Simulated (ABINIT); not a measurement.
# Quasiparticle gap of CsBr (Pm-3m) in ABINIT

How does a plane-wave GW calculation on CsBr (Pm-3m) run from the first input to the gap?

Calculated with ABINIT 10.8.3; PBE and many-body steps on it, plane waves.

Most raw output is cut from this account.

The database entry behind the starting cell differs from later determinations by our own check (0.1 to 0.3 % short, probably kX units), so it need not match the best structure at ambient conditions.

### Step 1. The structure

Symmetry: Pm-3m, No. 221, cubic system. Conventional cell: a = 4.286 Å, b = 4.286 Å, c = 4.286 Å, α = 90.00°, β = 90.00°, γ = 90.00°. Nearest to Cs lie 8 Br at 3.71 Å. Nearest to Br lie 8 Cs at 3.71 Å. Farther neighbours and most contacts between anions are not listed.

The cell and positions come from the Crystallography Open Database and are kept as given unless a step says otherwise. Spin-orbit coupling is left out unless a step names it.

### Step 2. Ground state

This step: ABINIT 10.8.3; DFT, PBE, plane waves, norm-conserving pseudopotentials.

The ground-state density comes first.

File run.abi:

```
acell 3*1.0 Angstrom
rprim 
  4.286000000000 0.000000000000 0.000000000000
  0.000000000000 4.286000000000 0.000000000000
  0.000000000000 0.000000000000 4.286000000000
ntypat 2
znucl 55 35
natom 2
typat 1 2
xred 
  0.000000000000 0.000000000000 0.000000000000
  0.500000000000 0.500000000000 0.500000000000
pp_dirpath "pseudos"
pseudos "Cs.upf, Br.upf"
ecut 19
ngkpt 6 6 6
nshiftk 1
shiftk 0 0 0
kptopt 1
chksymbreak 0
nband 13
occopt 1
tolvrs 1e-10
nstep 60
prtwf 0
optforces 0
optstress 0
indata_prefix "in"
outdata_prefix "out"
tmpdata_prefix "tmp"
```

On the command line:

```console
> OMP_NUM_THREADS=1 mpirun -n 4 abinit run.abi > log
```

The job ended after 5.5 s (4 MPI ranks of Arm Neoverse V1, shared host; peak memory 0.25 GiB).

Numbers from this step:

```
total energy               : -1067.7480 eV
gap                        : 4.527 eV
k of the valence top       : 0, 0, 0
k of the conduction bottom : 0, 0, 0
least direct gap           : 4.527 eV
```

The gap is direct, at Γ.

### Step 3. Bands along the symmetry lines

Levels along a band path, at the cheap level, show where the edges lie and whether the meshes to come will hold them.

File run.abi:

```
acell 3*1.0 Angstrom
rprim 
  4.286000000000 0.000000000000 0.000000000000
  0.000000000000 4.286000000000 0.000000000000
  0.000000000000 0.000000000000 4.286000000000
ntypat 2
znucl 55 35
natom 2
typat 1 2
xred 
  0.000000000000 0.000000000000 0.000000000000
  0.500000000000 0.500000000000 0.500000000000
pp_dirpath "pseudos"
pseudos "Cs.upf, Br.upf"
ecut 19
iscf -2
irdden 1
kptopt 0
nkpt 50
kpt 
  0.00000000 0.00000000 0.00000000
  0.00000000 0.06250000 0.00000000
  0.00000000 0.12500000 0.00000000
  0.00000000 0.18750000 0.00000000
  0.00000000 0.25000000 0.00000000
  0.00000000 0.31250000 0.00000000
  0.00000000 0.37500000 0.00000000
  0.00000000 0.43750000 0.00000000
  0.00000000 0.50000000 0.00000000
  0.06250000 0.50000000 0.00000000
  0.12500000 0.50000000 0.00000000
  0.18750000 0.50000000 0.00000000
  0.25000000 0.50000000 0.00000000
  0.31250000 0.50000000 0.00000000
  0.37500000 0.50000000 0.00000000
  0.43750000 0.50000000 0.00000000
  0.50000000 0.50000000 0.00000000
  0.43750000 0.43750000 0.00000000
  0.37500000 0.37500000 0.00000000
  0.31250000 0.31250000 0.00000000
  0.25000000 0.25000000 0.00000000
  0.18750000 0.18750000 0.00000000
  0.12500000 0.12500000 0.00000000
  0.06250000 0.06250000 0.00000000
  0.00000000 0.00000000 0.00000000
  0.06250000 0.06250000 0.06250000
  0.12500000 0.12500000 0.12500000
  0.18750000 0.18750000 0.18750000
  0.25000000 0.25000000 0.25000000
  0.31250000 0.31250000 0.31250000
  0.37500000 0.37500000 0.37500000
  0.43750000 0.43750000 0.43750000
  0.50000000 0.50000000 0.50000000
  0.43750000 0.50000000 0.43750000
  0.37500000 0.50000000 0.37500000
  0.31250000 0.50000000 0.31250000
  0.25000000 0.50000000 0.25000000
  0.18750000 0.50000000 0.18750000
  0.12500000 0.50000000 0.12500000
  0.06250000 0.50000000 0.06250000
  0.00000000 0.50000000 0.00000000
  0.50000000 0.50000000 0.50000000
  0.50000000 0.50000000 0.43750000
  0.50000000 0.50000000 0.37500000
  0.50000000 0.50000000 0.31250000
  0.50000000 0.50000000 0.25000000
  0.50000000 0.50000000 0.18750000
  0.50000000 0.50000000 0.12500000
  0.50000000 0.50000000 0.06250000
  0.50000000 0.50000000 0.00000000
istwfk *1
nband 15
nbdbuf 2
tolwfr 1e-08
nstep 40
prtwf 0
prtvol 0
indata_prefix "in"
outdata_prefix "out"
tmpdata_prefix "tmp"
```

Elapsed: 7.9 s, on 4 MPI ranks; peak memory 0.25 GiB.

Numbers from this step:

```yaml
gap: 4.527 eV
k_of_the_valence_top: 0, 0, 0
k_of_the_conduction_bottom: 0, 0, 0
least_direct_gap: 4.527 eV
```

The gap is 4.527 eV, as in the run before at this level.

Electronic bands along the path, in eV, zero at the top of the highest filled band; v1 is the highest filled band, c1 the lowest empty one:

```
    point     v4     v3     v2     v1    c1    c2    c3    c4
        Γ  -6.36   0.00   0.00   0.00  4.53  4.93  4.93  9.15
  halfway  -6.31  -0.75  -0.10  -0.10  5.31  5.83  6.18  8.89
        X  -6.25  -1.32  -0.21  -0.21  5.94  7.32  7.78  8.19
  halfway  -6.22  -0.93  -0.42  -0.11  5.86  6.31  7.92  7.94
        M  -6.19  -0.57  -0.57   0.00  5.28  5.52  7.25  7.25
  halfway  -6.26  -0.78  -0.34  -0.10  5.78  6.14  6.97  7.98
        Γ  -6.36   0.00   0.00   0.00  4.53  4.93  4.93  9.15
  halfway  -6.53  -0.54  -0.54  -0.54  6.94  7.04  7.04  7.55
        R  -6.76  -1.17  -1.17  -1.17  8.34  8.34  8.34  9.17
  halfway  -6.52  -0.88  -0.73  -0.32  6.57  6.80  7.13  8.05
        X  -6.25  -1.32  -0.21  -0.21  5.94  7.32  7.78  8.19
jump to R  -6.76  -1.17  -1.17  -1.17  8.34  8.34  8.34  9.17
  halfway  -6.49  -0.88  -0.88  -0.66  6.72  6.88  7.59  7.59
        M  -6.19  -0.57  -0.57   0.00  5.28  5.52  7.25  7.25
```

### Step 4. Empty states on the mesh, 2×2×2 mesh, 44 bands

The sums over transitions need many empty states on a uniform mesh; this step solves for them.

File run.abi:

```
acell 3*1.0 Angstrom
rprim 
  4.286000000000 0.000000000000 0.000000000000
  0.000000000000 4.286000000000 0.000000000000
  0.000000000000 0.000000000000 4.286000000000
ntypat 2
znucl 55 35
natom 2
typat 1 2
xred 
  0.000000000000 0.000000000000 0.000000000000
  0.500000000000 0.500000000000 0.500000000000
pp_dirpath "pseudos"
pseudos "Cs.upf, Br.upf"
ecut 19
ngkpt 2 2 2
nshiftk 1
shiftk 0 0 0
kptopt 1
chksymbreak 0
iscf -2
irdden 1
istwfk *1
nband 44
nbdbuf 4
tolwfr 1e-09
nstep 60
prtvol 0
indata_prefix "in"
outdata_prefix "out"
tmpdata_prefix "tmp"
```

Elapsed: 4.3 s, on 4 MPI ranks; peak memory 0.24 GiB.

Numbers from this step:

| Quantity | Value |
| --- | --- |
| gap | 4.527 eV |
| k of the valence top | 0, 0, 0 |
| k of the conduction bottom | 0, 0, 0 |
| least direct gap | 4.527 eV |
| k points computed | 4 |
| lowest point of the top converged band, above the valence top | 25.78 eV |

On this mesh the gap is 4.527 eV.

### Step 5. Screening, 2×2×2 mesh, 40 bands, screening to 87.1 eV

The RPA dielectric matrix is built and inverted for each q.

This step: RPA screening on PBE, plane waves, norm-conserving pseudopotentials.

run.abi, as its differences from that of step 4:

```diff
@@ -20,10 +20,11 @@
 chksymbreak 0
-iscf -2
-irdden 1
 istwfk *1
-nband 44
-nbdbuf 4
-tolwfr 1e-09
-nstep 60
-prtvol 0
+occopt 1
+irdwfk 1
+optdriver 3
+nband 40
+ecuteps 3.2
+inclvkb 2
+awtr 1
+symchi 1
 indata_prefix "in"
```

Run time: 3.1 s. Hardware: 4 MPI ranks; peak memory 0.25 GiB.

This step gave:

- ε∞ with local fields, on this mesh, along the program's q direction: 3.465
- the same without local fields: 4.059
- plasma frequency: 16.74 eV
- plane waves in the screening matrix: 147

Local fields lower ε∞ by 15 %. On a Γ-centred mesh this coarse the value itself is usually too large, while a short band sum pulls it down.

### Step 6. Self-energy, 2×2×2 mesh, 40 bands, screening to 87.1 eV

The self-energy is evaluated for the states that the input lists, and the levels follow from it, in one-shot runs by the linearised quasiparticle equation.

This step: G0W0 on PBE, plane waves, norm-conserving pseudopotentials.

run.abi, as its differences from that of step 5:

```diff
@@ -23,8 +23,15 @@
 irdwfk 1
-optdriver 3
+optdriver 4
 nband 40
+gwcalctyp 0
+ecutsigx 19
+symsigma 1
+nkptgw 1
+kptgw 
+  0.0000000000 0.0000000000 0.0000000000
+bdgw 
+  6 11
 ecuteps 3.2
-inclvkb 2
-awtr 1
-symchi 1
+irdscr 1
+ppmodel 1
 indata_prefix "in"
```

Wall time 2.8 s (4 MPI ranks); peak memory 0.09 GiB; 11 s of CPU time.

Numbers from this step:

- G0W0 gap on the points computed: 6.214 eV
- starting gap on the mesh: 4.527 eV
- k of the valence top: 0, 0, 0
- k of the conduction bottom: 0, 0, 0
- Z at the valence top: 0.819
- Z at the conduction bottom: 0.854
- least direct G0W0 gap on the computed points: 6.214 eV

The gap on the mesh goes from 4.53 eV to 6.21 eV, a correction of +1.69 eV.

Limits: finite bands, cutoff and mesh; no spin-orbit coupling; coarse k mesh. v1 is the top filled band, c1 the lowest empty one. Levels before and after the correction, in eV, zero at the valence-band top of each column:

|  | conduction bottom | valence top |
| --- | --- | --- |
| Kohn-Sham | 4.53 | 0.00 |
| G0W0 | 6.21 | 0.00 |

```
             level  energy (eV)
Kohn-Sham  Γ v3-v1        0.000
Kohn-Sham     Γ c1        4.527
Kohn-Sham  Γ c2-c3        4.929
     G0W0  Γ v3-v1        0.000
     G0W0     Γ c1        6.214
     G0W0  Γ c2-c3        6.655
```

### Step 7. Where the time went

Times are wall times on 4 MPI ranks of Arm Neoverse V1, shared host, good to a factor of about two.

```csv
step,time,share,memory (GiB)
ground state,5.5 s,23 %,0.25
bands along the symmetry lines,7.9 s,33 %,0.25
empty states on the mesh,4.3 s,18 %,0.24
screening,3.1 s,13 %,0.25
self-energy,2.8 s,12 %,0.09
```

### Step 8. Results

```yaml
pbe_gap: 4.53 eV, direct
g0w0_gap_on_the_mesh: 6.21 eV
gw_settings: 2×2×2 mesh, 40 bands, screening to 87.1 eV, Godby-Needs plasmon pole
known_limits: not at the basis limit; no spin-orbit coupling; coarse k mesh
```

G0W0 moves the gap on the mesh from 4.53 eV to 6.21 eV (+1.69 eV), with Z of 0.82 and 0.85 at the edges. Local fields lower the RPA ε∞ on this mesh from 4.06 to 3.46; a Γ-centred mesh this coarse tends to raise both, most where the direct gap is narrow, while a short band sum lowers them. Only 1 of the mesh's irreducible points was corrected, so a valley elsewhere could overtake. Bands and cutoff are finite, so the gap is not at the basis limit. The miss can reach some tenths of an eV and take either sign; the mesh is an error of its own. In the G0W0 run levels were corrected at 1 k point alone, so a gap called «on the mesh» is the least over those, and an edge elsewhere would be missed. The 2×2×2 mesh is coarse for this cell, which bears on the long-range parts of exchange and screening. The many-body steps are scalar-relativistic: spin-orbit coupling is not in them.

[Paths, hosts, dates, memory and timing lines, banners, echoed tables and standing remarks are left out of the program output.]

[Logs are printed without paths, hosts, clocks, repeated set-up lines and the standing remarks that a program may print on its own settings, such as how far it seeks lower states.]

[Runs of the session that timed out or met a known fault of the program may be left out.]

[Hosts, paths, dates, database ids (printed as entryN), source tags and the programs' standing remarks are cut or masked in the printed files.]

[G0W0 gaps are taken among the corrected bands and points alone; a level outside them can change the order at an edge.]

[Where the unnamed code stands beside ABINIT at settings called matched, ABINIT's density can come from a denser mesh and the files from another edition; pairs whose starting gaps differed by over 0.03 eV were left out, so agreement reads better than it is.]
